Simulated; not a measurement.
# SiC (P6_3mc): Al_Si, q = −1

One charge state (−1) of a substitutional impurity in SiC (P6_3mc), run in a cell of 108 host atoms with 1 Si taken out and 1 Al put in.

Program: an electronic-structure code. Level of theory: plane-wave PAW DFT, r2SCAN and HSE06; relaxation and single points of a defect supercell at fixed charge in a uniform background. Results are calculated unless marked as measured.

## (1) The starting structure

The cell holds 108 atoms: 53 Si, 54 C and 1 Al. Its edges and angles: a = 9.236 Å, b = 9.236 Å, c = 15.108 Å, α = 90.0°, β = 90.0°, γ = 120.0°. It derives from SiC (space group P6_3mc). Nearest the centre at fractional (0.667, 0.667, 0.500): Al101 at 0.00 Å, C71 at 1.89 Å, C107 at 1.89 Å, C59 at 1.89 Å, C104 at 1.89 Å, Si77 at 3.08 Å, Si53 at 3.08 Å, Si5 at 3.08 Å. The cell carries charge −1.

The host's dielectric constants go in as inputs: (7.09, 7.09, 7.35) for the electrons alone, (10.43, 10.43, 10.95) with the ions, computed on the host (DFPT, PBEsol, on the r2SCAN cell), and a cell off the functional's own equilibrium shifts the ionic part.

The cell's shortest repeat is 9.2 Å.

## (2) Relaxing the atoms, r2SCAN

Each atom starts 0.05 Å or so off its site in a random direction: a symmetric start keeps its symmetry, and would miss off-centre moves and Jahn–Teller distortions. Forces are taken at one point at (¼, ¼, ¼). The cell holds 1 electron more than the neutral one, with a uniform background that keeps it neutral on the whole.

File qm1.relax/input.yaml:

```yaml
crystal:
  lattice:
    - [3.07866498, 0.0, 0.0]
    - [-1.53933249, 2.66620208, 0.0]
    - [0.0, 0.0, 15.1078644]
  atoms:
    - { symbol: Si, position: [0.333333, 0.666667, 0.832985] }
    - { symbol: Si, position: [0.666667, 0.333333, 0.332985] }
    - { symbol: Si, position: [0.666667, 0.333333, 0.666501] }
    - { symbol: Si, position: [0.333333, 0.666667, 0.166501] }
    - { symbol: Si, position: [0.0, 0.0, 0.499722] }
    - { symbol: Si, position: [0.0, 0.0, 0.999722] }
    - { symbol: C, position: [0.0, 0.0, 0.874367] }
    - { symbol: C, position: [0.0, 0.0, 0.374367] }
    - { symbol: C, position: [0.333333, 0.666667, 0.707997] }
    - { symbol: C, position: [0.666667, 0.333333, 0.207997] }
    - { symbol: C, position: [0.666667, 0.333333, 0.541528] }
    - { symbol: C, position: [0.333333, 0.666667, 0.041528] }
  supercell: [3, 3, 1]
  defects: [{ substitution: { at: 100, symbol: Al } }]
total_charge: -1
basis:
  ecutwfc: 500
  xc_grid: 2
hamiltonian:
  xc: r2scan
  pseudopotentials: { kind: paw, paw: { folder: soft_1 } }
kpoints:
  mp_grid: { grid: [1, 1, 1], shift: [0.25, 0.25, 0.25] }
scf:
  occupations: { method: fixed }
  max_iter: 60
output:
  forces: true
  charged_corrections:
    epsilon: [7.09, 7.09, 7.35]
    static_epsilon: [10.43, 10.43, 10.95]
    defect_position: [0.666667, 0.666667, 0.499722]
relax:
  f_tol: 0.02
  max_steps: 60
  random_displacement: { amplitude: 0.05, seed: 4907 }
checkpoint:
  write: "../qm1.relax.run"
  compress: false
  write_wavefunctions: true
  write_every: 100000
```

On the command line:

```sh
$ dft run input.yaml --threads 8 --pin off --max-ram 18841MiB --backend cpu --events-out ev --progress --plain --runs-dir out
```

Numbers of over 12 decimals in the logs are rounded to 6 here.

Log:

```text
[... repeated set-up lines and file paths are left out, and long positions are rounded to six places ...]
Engine: dft, aarch64-unknown-linux-gnu
Pseudopotentials: kind: paw
Pseudopotential: Si, paw, valence charge 4, recommended cutoff 500 eV (meta_gga), soft_1/Si.paw
Pseudopotential: C, paw, valence charge 4, recommended cutoff 500 eV (meta_gga), soft_1/C.paw
Pseudopotential: Al, paw, valence charge 3, recommended cutoff 500 eV (meta_gga), soft_1/Al.paw
Functional definition: r2SCAN
  parameter k0 = 0.174
  parameter k1 = 0.065
  parameter a1 = 4.9479
  exchange = r2scan_x(k0 = k0, k1 = k1, a1 = a1)
  correlation = r2scan_c
Crystal: 108 atoms, lattice volume = 1116.095 Å³
Basis set: ecut = 500 eV, 28399 PW (Γ), exchange–correlation on 144×144×240 points (8 copies of the dense FFT grid, shifted against one another)
Bands: 324, of which v1, the nominal top of the filled ones, is band 216 counted from 1 (215 counted from 0)
Symmetry: 1 space group operations
k-points: 1
Non-local potential: Si, projectors of the file, l = 0: 2, l = 1: 2, l = 2: 1
Non-local potential: C, projectors of the file, l = 0: 2, l = 1: 2, l = 2: 1
Non-local potential: Al, projectors of the file, l = 0: 2, l = 1: 2, l = 2: 1
PAW form: soft (Blöchl's): semilocal exchange-correlation on the pseudo side does not see the compensation charge
PAW frozen core: Si, regenerated for the run's functional (the file was generated under x = pbe(κ = 0.804, μ = 0.219515), c = pbe(β = 0.066725))
PAW frozen core: C, regenerated for the run's functional (the file was generated under x = pbe(κ = 0.804, μ = 0.219515), c = pbe(β = 0.066725))
PAW frozen core: Al, regenerated for the run's functional (the file was generated under x = pbe(κ = 0.804, μ = 0.219515), c = pbe(β = 0.066725))
PAW one-centre angular grid: Si, 302 points (default); XC on 160 Gauss nodes
PAW one-centre angular grid: C, 302 points (default); XC on 219 of its mesh's 2255 points in the sphere
PAW one-centre angular grid: Al, 302 points (default); XC on 160 Gauss nodes
Initial density: superposition of atomic densities (chi_scale 0.1, normalization cell, long waves kept (reshape's long-wave potential 0.05 eV rms))
Initial wavefunctions: pseudopotential atomic-orbital guess
Functional: x = r2scan, c = r2scan; τ floored in thin density (d = 2e-4 eV/Å³)
SCF iter   1: F=—  HF=-48080.611933 eV  |F-HF|=—  |Δ(HF+E_count)|=         —  Δρ=1.32e-1  dr2=2.44e2  dr2_τ=2.78e1  ethr=3.10e-3  ⟨swp⟩=5.0  Hψ=1111  notcnv=0  defer=105
preconditioner: auto → Resta (q_TF=auto, 2.329 Å⁻¹)  ε∞=3.9  [insulator: Δε(μ)=4.275 eV  Ē_g=13.675 eV  n_scr=244 (ndim 8)  ℏωp=23.1 eV  f_vac=0.000  ε∞_Penn≈3.9]
SCF iter   2: F=—  HF=-48020.115935 eV  |F-HF|=—  |Δ(HF+E_count)|=    6.05e1  Δρ=4.88e-2  dr2=2.50e1  dr2_τ=2.77e0  ethr=3.10e-3  ⟨swp⟩=3.0  Hψ=677  notcnv=0  defer=104
SCF iter   3: F=—  HF=-48021.657305 eV  |F-HF|=—  |Δ(HF+E_count)|=    1.54e0  Δρ=1.87e-2  dr2=2.57e0  dr2_τ=8.61e-2  ethr=3.10e-3  ⟨swp⟩=2.0  Hψ=427  notcnv=0  defer=105
SCF iter   4: F=—  HF=-48022.143401 eV  |F-HF|=—  |Δ(HF+E_count)|=   4.86e-1  Δρ=1.70e-3  dr2=2.53e-2  dr2_τ=2.78e-3  ethr=5.96e-4  ⟨swp⟩=3.0  Hψ=550  notcnv=0  defer=106
SCF iter   5: F=—  HF=-48022.146693 eV  |F-HF|=—  |Δ(HF+E_count)|=   3.29e-3  Δρ=4.38e-4  dr2=2.53e-3  dr2_τ=1.72e-4  ethr=5.84e-6  ⟨swp⟩=3.0  Hψ=398  notcnv=0  defer=106
SCF iter   6: F=—  HF=-48022.146669 eV  |F-HF|=—  |Δ(HF+E_count)|=   2.33e-5  Δρ=1.19e-4  dr2=1.87e-4  dr2_τ=1.79e-5  ethr=5.86e-7  ⟨swp⟩=3.0  Hψ=542  notcnv=0  defer=106
SCF iter   7: F=-48022.146688 eV  HF=-48022.146689 eV  |F-HF|=1.10e-6  |Δ(HF+E_count)|=   1.92e-5  Δρ=2.96e-5  dr2=9.15e-6  dr2_τ=8.33e-7  ethr=2.31e-9  ⟨swp⟩=3.0  Hψ=1162  notcnv=0
SCF 1 converged in 7 iterations: F = -48022.146688 eV  dr2 = 9.15e-6
  greatest PAW one-centre occupation: 0.673 electrons in one spin orbital (limit 2), on the C atom at site 70 (counted from 0), in its partial waves of l = 0
relax step   1: F+E_penalty+E_count = -48022.14668751 eV  Δ(F+E_penalty+E_count) = +0.000e0 eV  max|allowed force component| = 3.614e0 eV/Å  Δτ_max = 0.0000 Å  (7 SCF iters, dr2 threshold 1.00e-5 eV, accepted)
[... the SCF cycles and remarks between the steps are left out from here to the last step ...]
relax step   2: F+E_penalty+E_count = -48025.40161144 eV  Δ(F+E_penalty+E_count) = -3.255e0 eV  max|allowed force component| = 1.677e0 eV/Å  Δτ_max = 0.0747 Å  (6 SCF iters, dr2 threshold 1.00e-4 eV, accepted)
relax step   3: F+E_penalty+E_count = -48026.43305602 eV  Δ(F+E_penalty+E_count) = -1.031e0 eV  max|allowed force component| = 8.187e-2 eV/Å  Δτ_max = 0.0648 Å  (5 SCF iters, dr2 threshold 1.00e-4 eV, accepted)
relax step   4: F+E_penalty+E_count = -48026.43460263 eV  Δ(F+E_penalty+E_count) = -1.547e-3 eV  max|allowed force component| = 5.287e-2 eV/Å  Δτ_max = 0.0051 Å  (5 SCF iters, dr2 threshold 4.19e-7 eV, accepted)
SCF iter   1: F=—  HF=-48026.436436 eV  |F-HF|=—  |Δ(HF+E_count)|=         —  Δρ=1.66e-4  dr2=1.14e-3  dr2_τ=1.88e-4  ethr=1.28e-6  ⟨swp⟩=5.0  Hψ=606  notcnv=0  defer=106
SCF iter   2: F=—  HF=-48026.436308 eV  |F-HF|=—  |Δ(HF+E_count)|=   1.28e-4  Δρ=1.00e-4  dr2=1.50e-4  dr2_τ=1.00e-6  ethr=2.65e-7  ⟨swp⟩=2.0  Hψ=334  notcnv=0  defer=106
SCF iter   3: F=—  HF=-48026.436227 eV  |F-HF|=—  |Δ(HF+E_count)|=   8.10e-5  Δρ=3.16e-5  dr2=7.94e-6  dr2_τ=2.34e-7  ethr=3.47e-8  ⟨swp⟩=2.0  Hψ=344  notcnv=0  defer=106
SCF iter   4: F=—  HF=-48026.435823 eV  |F-HF|=—  |Δ(HF+E_count)|=   4.04e-4  Δρ=4.98e-6  dr2=3.28e-7  dr2_τ=3.06e-8  ethr=1.84e-9  ⟨swp⟩=2.0  Hψ=394  notcnv=0  defer=103
SCF iter   5: F=-48026.435823 eV  HF=-48026.435823 eV  |F-HF|=1.12e-8  |Δ(HF+E_count)|=   7.65e-8  Δρ=1.51e-6  dr2=3.64e-8  dr2_τ=3.29e-9  ethr=2.31e-11  ⟨swp⟩=5.0  Hψ=970  notcnv=0
SCF 5 converged in 5 iterations: F = -48026.435823 eV  dr2 = 3.64e-8
relax step   5: F+E_penalty+E_count = -48026.43582273 eV  Δ(F+E_penalty+E_count) = -1.220e-3 eV  max|allowed force component| = 3.715e-3 eV/Å  Δτ_max = 0.0016 Å  (5 SCF iters, accepted)
NSCF: frozen V_eff on 1 k-points
the band table was solved once a step of the walk had ended and its energy, with any forces and stress, was formed, with the checks that follow a solve (1764 applications of the Hamiltonian). They found nothing against the state; [...]
iter 1 solved again at ethr=8.49e-12 eV; its pass at ethr=3.10e-3 eV (dr2=3.67e-8 eV) is discarded
SCF iter   1: F=—  HF=-48026.435823 eV  |F-HF|=—  |Δ(HF+E_count)|=         —  Δρ=1.51e-6  dr2=3.64e-8  dr2_τ=3.29e-9  ethr=8.49e-12  ⟨swp⟩=1.0  Hψ=900  notcnv=0
SCF iter   2: F=-48026.435823 eV  HF=-48026.435823 eV  |F-HF|=2.47e-9  |Δ(HF+E_count)|=   1.32e-9  Δρ=7.60e-7  dr2=6.61e-9  dr2_τ=2.64e-10  ethr=8.44e-12  ⟨swp⟩=3.0  Hψ=750  notcnv=0
SCF 6 converged in 2 iterations: F = -48026.435823 eV  dr2 = 6.61e-9
NSCF: frozen V_eff on 1 k-points
the band table was solved once a step of the walk had ended and its energy, with any forces and stress, was formed, with the checks that follow a solve (1060 applications of the Hamiltonian). They found nothing against the state; [...]
SCF converged after 2 iterations
Free energy (F): -48026.435823 eV
Harris-Foulkes:  -48026.435823 eV  (|F-HF|=2.47e-9)
Internal energy: -48026.435823 eV  (E = F + TS)
E sigma→0 (E₀):  -48026.435823 eV
Fermi energy:    9.232671 eV
--- Per-component energies (eV) ---
  E_band       = 1366.413943
  E_kinetic    = 7214.109480
  E_local      = -5154.964476  (includes V_loc(G=0)·N_el)
  E_nonlocal   = 2372.298869
  E_hartree    = 1753.981590
  E_xc         = -5473.509949
  E_vxc        = -6360.848458  (∫ρ·V_xc dr)
  E_paw        = -33432.635202  (= ΣΔE_a)
  E_vpaw       = -508.124513  (= ΣTr[D̂ρ^β])
  E_aug_tail   = 0.000785  (compensation charges beyond the density's cutoff)
  E_vtau       = 295.979113  (kinetic-family band-sum trace: ∫τ·v_τ [+ j·A + Jᵃ·Aᵃ] dr)
  E_ewald      = -15300.268067
  E_core_change = -5.448852  (= ΣΔE_core)
  E_smearing   = -0.000000  (= −TS)
  E_closure    = 0.000000  (closes the sum)
  E_deformation_potential = -18.079271  (in the stress; not in F)
  Σ components = -48026.435823   (vs F -48026.435823, Δ=0.00e0)
--- Forces (eV/Å), atoms counted from 1 ---
  atom   1  Si    -0.00007828     0.00086035    -0.00058324
  atom   2  Si    -0.00140894    -0.00071174    -0.00049872
  [... 2 atoms left out ...]
  atom   5  Si     0.00018236     0.00121748    -0.00337247
  [... 47 atoms left out ...]
  atom  53  Si     0.00104243     0.00146307    -0.00074993
  [... 5 atoms left out ...]
  atom  59  C      0.00057809    -0.00161606    -0.00120417
  [... 5 atoms left out ...]
  atom  65  Si     0.00213545     0.00037283    -0.00191050
  [... 5 atoms left out ...]
  atom  71  C     -0.00162900    -0.00016559    -0.00059562
  [... 5 atoms left out ...]
  atom  77  Si    -0.00075062     0.00092421    -0.00011716
  [... 11 atoms left out ...]
  atom  89  Si    -0.00220886     0.00080424    -0.00083159
  [... 11 atoms left out ...]
  atom 101  Al     0.00032782     0.00037305    -0.00282052
  [... 2 atoms left out ...]
  atom 104  C      0.00020402    -0.00040666    -0.00018208
  [... 2 atoms left out ...]
  atom 107  C      0.00059317    -0.00148454    -0.00180881
  [... 1 atom left out ...]
  max |Σ_I F_I| component: 8.61e-2 eV/Å
--- Charged-cell corrections in eV (Makov–Payne, q = -1.000 e, ε = [10.430, 10.430, 10.950]) ---
  F (periodic)     = -48026.435823  (uncorrected; the corrections below are reported, never added to it)
  E_corr1          = +0.166523  (monopole, q²α_M/2ε̄L, of the cell on which ε is isotropic)
  F Makov-Payne    = -48026.269300  (F + E_corr1; no measured alignment; for a localised charge, not one spread in a band: unchecked)
  no potential alignment in this run, which stands beside a crystal: run the host's input off dft write-host-input, and read the two finished runs by dft place-levels (neither reads a slab, a wire or a sheet, whose cell leaves a vacuum)
--- Band table (eV) ---
  k-point 0: bands = ["-6.4943", "-6.1613", "-6.0208", "-5.9877", [... 316 left out ...] "18.0917", "18.1235", "18.1546", "18.1872"]
--- Relaxed structure (5 steps of the walk, 5 accepted, 0 SCFs on fresh bases) ---
  F+E_penalty+E_count = -48026.43582273 eV   max|allowed force component| = 3.715e-3 eV/Å
  atoms:
    - { symbol: Si, position: [0.111601, 0.221364, 0.832536] }
    - { symbol: Si, position: [0.221718, 0.111302, 0.333351] }
    [... 2 atoms left out ...]
    - { symbol: Si, position: [-0.000174, -0.001600, 0.500414] }
    [... 47 atoms left out ...]
    - { symbol: Si, position: [0.334642, 0.333202, 0.500415] }
    [... 5 atoms left out ...]
    - { symbol: C, position: [0.550764, 0.435178, 0.543320] }
    [... 5 atoms left out ...]
    - { symbol: Si, position: [0.334494, 0.668550, 0.500417] }
    [... 5 atoms left out ...]
    - { symbol: C, position: [0.550886, 0.782195, 0.543336] }
    [... 5 atoms left out ...]
    - { symbol: Si, position: [0.664506, -0.001461, 0.500405] }
    [... 11 atoms left out ...]
    - { symbol: Si, position: [0.664555, 0.333136, 0.500405] }
    [... 11 atoms left out ...]
    - { symbol: Al, position: [0.666265, 0.666744, 0.499388] }
    [... 2 atoms left out ...]
    - { symbol: C, position: [0.666038, 0.666986, 0.368583] }
    [... 2 atoms left out ...]
    - { symbol: C, position: [0.897885, 0.782324, 0.543321] }
    [... 1 atom left out ...]
```

It took 76 s on 8 threads of Arm Neoverse V2, shared host; peak memory 3.1 GiB; 9.5 min of CPU time.

Relaxation path:

```
step  energy less that of the first step (eV)  largest force component (eV/Å)
   1                                   0.0000                          3.6138
   2                                  -3.2549                          1.6771
   3                                  -4.2864                          0.0819
   4                                  -4.2879                          0.0529
   5                                  -4.2891                          0.0037
```

The atoms that moved most (Å, from the sites as typed, ahead of the random displacement, the mean shift of all atoms taken out):

```
atom      dx      dy      dz  length
C104  -0.009   0.005  -0.087   0.087
 C71  -0.066   0.038   0.028   0.081
C107   0.060   0.039   0.028   0.077
 C59  -0.003  -0.071   0.028   0.077
Si29  -0.011   0.018   0.011   0.024
Si89  -0.021   0.001   0.011   0.023
Si65   0.000   0.018   0.011   0.021
Si77  -0.015  -0.009   0.011   0.021
```

The largest force component ends at 0.0037 eV/Å, within the tolerance of 0.02 eV/Å. The energy fell by 4.29 eV, counted from the randomly displaced start.

Neighbours of Al101 at the end:

```
atom  distance (Å)
 C71         1.962
 C59         1.968
C107         1.968
C104         1.976
Si53         3.072
 Si5         3.072
Si77         3.073
Si65         3.073
Si89         3.073
Si29         3.073
Si63         3.076
Si62         3.078
Si50         3.078
Si98         3.078
Si99         3.083
Si51         3.084
```

(Part 1 of 2 ends here.)

[Logs are printed without paths, hosts, clocks, repeated set-up lines and the standing remarks that a program may print on its own settings, such as how far it seeks lower states.]

[Hosts, paths, dates, database ids (printed as entryN), source tags and the programs' standing remarks are cut or masked in the printed files.]

[A defect's name tells the site on which it was built; relaxed atoms can leave that site.]

[For some hosts the program warned that the k-mesh of the response run may be too coarse for force constants and the static dielectric constant; such warnings are not shown here.]
